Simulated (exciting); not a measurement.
# Core excitons at the Cd L₃ edge of CsCdF3, part 2 of 2

Wanted: the near-edge spectrum and the bound core excitons at the Cd L₃ edge of CsCdF3.

exciting sodium; X-ray absorption, core-level Bethe-Salpeter equation, exchange and statically screened direct term, Tamm-Dancoff, all-electron LAPW+lo LDA.

So far. Step 5 (Independent particles): Maxima (height): 2.8 eV (0.17), 12.6 eV (0.56) and 18.8 eV (0.96). Against the singlet run the r.m.s. difference is 30 %. Moving the earlier curve by +3.1 eV leaves 15 %. The highest maximum lies at 18.8 eV (0.96), against 23.8 eV (1.00). Step 6 (Exchange alone): Maxima (height): 2.8 eV (0.17), 12.6 eV (0.56) and 18.8 eV (0.96). The spectrum is that of the independent-particle run within 1 %.

**8. Coarser mesh**

Changed against the first singlet run: k mesh from 3×3×3 to 2×2×2.

Contents of input.xml:

```
<input>
  <title>CsCdF3</title>
  <structure speciespath="." autormt="false" epslat="1.0e-5">
    <crystal>
      <basevect>8.4788433567 0.0000000000 0.0000000000</basevect>
      <basevect>0.0000000000 8.4788433567 0.0000000000</basevect>
      <basevect>0.0000000000 0.0000000000 8.4788433567</basevect>
    </crystal>
    <species speciesfile="Cs.xml" rmt="2.464">
      <atom coord="0.0000000000 0.0000000000 0.0000000000"/>
    </species>
    <species speciesfile="Cd.xml" rmt="2.240">
      <atom coord="0.5000000000 0.5000000000 0.5000000000"/>
    </species>
    <species speciesfile="F.xml" rmt="1.872">
      <atom coord="0.5000000000 0.5000000000 0.0000000000"/>
      <atom coord="0.5000000000 0.0000000000 0.5000000000"/>
      <atom coord="0.0000000000 0.5000000000 0.5000000000"/>
    </species>
  </structure>
  <groundstate do="skip" xctype="LDA_PW" ngridk="3 3 3" rgkmax="7" gmaxvr="14" nempty="8" swidth="0.001" maxscl="100" epsengy="1e-5"/>
  <xs xstype="BSE" ngridk="2 2 2" ngridq="2 2 2" vkloff="0.097 0.273 0.493" rgkmax="7" nempty="48" gqmax="3" lmaxapwwf="5" lmaxemat="3" broad="0.04594" tevout="true">
    <energywindow intv="126.907 128.524" points="440"/>
    <screening screentype="full" nempty="72"/>
    <BSE xas="true" xasspecies="2" xasatom="1" xasedge="L3" bsetype="singlet" nstlxas="1 44"/>
    <qpointset>
      <qpoint>0 0 0</qpoint>
    </qpointset>
    <plan>
      <doonly task="xsgeneigvec"/>
      <doonly task="writepmatxs"/>
      <doonly task="scrgeneigvec"/>
      <doonly task="scrwritepmat"/>
      <doonly task="screen"/>
      <doonly task="scrcoulint"/>
    </plan>
  </xs>
</input>
```

Contents of input.xml for the exchange start (cutoff and plan only):

```
  gqmax="2"
  <plan>
    <doonly task="exccoulint"/>
  </plan>
```

Contents of input.xml for the last start (plan only):

```
  <plan>
    <doonly task="bse"/>
  </plan>
```

Started as:

```sh
OMP_NUM_THREADS=1 mpirun -n 4 exciting
OMP_NUM_THREADS=1 mpirun -n 4 exciting
OMP_NUM_THREADS=4 exciting
```

Numbers of over 12 decimals in the logs are rounded to 6 here.

The log of the run:

```text
| EXCITING SODIUM started for task xsgeneigvec ( 301)                          =
One-shot GS runs for BSE calculations
One-shot GS runs for k+qmt/2 grids
Info(xsgeneigvec): Generating eigenvectors for Q-point      1
Info(xsgeneigvec): Generation of eigenvectors finished
| EXCITING SODIUM started for task writepmatxs ( 320)                          =
Info(writepmatxs): Momentum matrix elements finished
| EXCITING SODIUM started for task scrgeneigvec ( 401)                         =
One-shot GS runs for BSE calculations
One-shot GS runs for k+qmt/2 grids
[...]
Info(setup_bse_block): Setting up RR part of hamiltonian
Info(setup_bse_block): Singlet spin state
Info(bse): Diagonalizing RR Hamiltonian (TDA)
Info(bse): Invoking Lapack routine ZHEEVR
      1408 eigen solutions found in the interval:
         i1=       1 i2=    1408
Info(bse): Writing excition energies and oscillator strengths to text file.
Info(makespectrum_dist): Making spectrum using formula for coupling with time reversed AR basis.
Info(makespectrum_dist): Using formalism for vanishing momentum transfer.
Info(writederived): Writing quantities derived from the macroscopic dielectric function.
Info(bselauncher): Spectrum finished for iqmt=  1
Info(bselauncher): All done for BSE type singlet
```

It took 4.3 min on 4 MPI ranks of Intel Xeon at 2.70GHz, shared host.

Wall time by task: xsgeneigvec 7.7 s, writepmatxs 8.2 s, scrgeneigvec 4.5 s, scrwritepmat 7 s, screen 29 s, scrcoulint 35 s, exccoulint 2.6 min, bse 3.7 s.

These settings are cheaper. The spectrum differs from the singlet run by 3 % r.m.s. The highest maximum lies at 23.6 eV (1.01), against 23.8 eV (1.00). The first bright state moves from -1.68 to -1.62 eV. The lowest bare transition of this run lies at 1.25 eV, against 0.62. A coarse mesh samples few band energies, and it inflates the long-range part of the attraction.

```csv
E (eV),first run,this run
-7.0,0.03,0.03
-6.0,0.03,0.03
-5.0,0.04,0.04
-4.0,0.06,0.06
-3.0,0.10,0.09
-2.0,0.16,0.16
-1.0,0.16,0.17
0.0,0.14,0.15
1.0,0.16,0.15
2.0,0.17,0.16
3.0,0.20,0.20
4.0,0.29,0.29
5.0,0.43,0.44
6.0,0.50,0.49
7.0,0.48,0.46
8.0,0.56,0.53
9.0,0.64,0.65
10.0,0.70,0.76
11.0,0.72,0.70
12.0,0.65,0.62
13.0,0.66,0.63
14.0,0.76,0.76
15.0,0.89,0.90
16.0,0.96,0.97
17.0,0.93,0.97
18.0,0.79,0.80
19.0,0.70,0.70
20.0,0.75,0.73
21.0,0.83,0.80
22.0,0.84,0.85
23.0,0.93,0.98
24.0,0.99,1.00
```

**9. From independent particles to the full kernel**

```
  level  curve passes 0.15 (eV)  highest maximum (eV)  its height
     IP                     2.0                  18.8        0.96
    RPA                     2.0                  18.8        0.96
singlet                    -2.2                  23.8        1.00
```

| E (eV) | IP | RPA | singlet |
| --- | --- | --- | --- |
| -7.0 | 0.01 | 0.01 | 0.03 |
| -6.0 | 0.02 | 0.02 | 0.03 |
| -5.0 | 0.02 | 0.02 | 0.04 |
| -4.0 | 0.02 | 0.02 | 0.06 |
| -3.0 | 0.03 | 0.03 | 0.10 |
| -2.0 | 0.03 | 0.03 | 0.16 |
| -1.0 | 0.04 | 0.04 | 0.16 |
| 0.0 | 0.07 | 0.07 | 0.14 |
| 1.0 | 0.10 | 0.10 | 0.16 |
| 2.0 | 0.15 | 0.15 | 0.17 |
| 3.0 | 0.17 | 0.17 | 0.20 |
| 4.0 | 0.15 | 0.15 | 0.29 |
| 5.0 | 0.16 | 0.16 | 0.43 |
| 6.0 | 0.21 | 0.21 | 0.50 |
| 7.0 | 0.28 | 0.28 | 0.48 |
| 8.0 | 0.29 | 0.29 | 0.56 |
| 9.0 | 0.32 | 0.32 | 0.64 |
| 10.0 | 0.37 | 0.37 | 0.70 |
| 11.0 | 0.44 | 0.44 | 0.72 |
| 12.0 | 0.54 | 0.54 | 0.65 |
| 13.0 | 0.55 | 0.55 | 0.66 |
| 14.0 | 0.54 | 0.54 | 0.76 |
| 15.0 | 0.57 | 0.56 | 0.89 |
| 16.0 | 0.67 | 0.67 | 0.96 |
| 17.0 | 0.80 | 0.80 | 0.93 |
| 18.0 | 0.89 | 0.89 | 0.79 |
| 19.0 | 0.95 | 0.95 | 0.70 |
| 20.0 | 0.82 | 0.82 | 0.75 |
| 21.0 | 0.78 | 0.78 | 0.83 |
| 22.0 | 0.83 | 0.83 | 0.84 |
| 23.0 | 0.85 | 0.85 | 0.93 |
| 24.0 | 0.84 | 0.84 | 0.99 |

**10. Outcome**

- absorber and edge: Cd L₃, atom 2
- surroundings: 6 F at 2.24 Å (octahedral, site symmetry m-3m)
- first bright state: -1.68 eV from the Kohn–Sham onset, on this mesh
- highest maximum: 23.8 eV
- cost of the BSE run: 20 min on 4 MPI ranks of Intel Xeon at 2.70GHz, shared host; the last task ran on as many threads

Is a core exciton bound? Yes on this mesh: the first bright state (over 5 % of the brightest) lies at -1.68 eV from the Kohn–Sham onset and at -2.30 eV from the lowest bare transition of its own mesh. Changing the cutoff of the screened term (bohr⁻¹) from 3 to 4 alters the spectrum by 1 % r.m.s. Exchange alone changes the independent-particle spectrum by 0.0 % r.m.s. A mesh of 27 points doesn't converge binding energies, and fine structure above the first lines is partly noise of the mesh. Exchange and the short-range direct term aren't converged in the kernel cutoff. The zero comes from the unshifted 3×3×3 ground-state mesh; it is exact only where the band minimum lies on that mesh. The conduction states carry no spin here, so the exchange coupling to the spinor core hole is only partly held. This core level is treated alone, with no coupling to its spin–orbit partner. The Kohn–Sham onset, 3465 eV, is no photon energy (tabulated edge of the element: 3538 eV): the scale needs a rigid shift. Bands and screening come from semilocal DFT, whose small gap overscreens. Vibrations and energy-dependent lifetimes are left out. The structure is a Materials Project entry, computed there, and may be a hypothetical form.

[Banner, clock and machine lines of the logs are left out without a mark of their own.]

[Logs are printed without paths, hosts, clocks, repeated set-up lines and the standing remarks that a program may print on its own settings, such as how far it seeks lower states.]

[Hosts, paths, dates, database ids (printed as entryN), source tags and the programs' standing remarks are cut or masked in the printed files.]
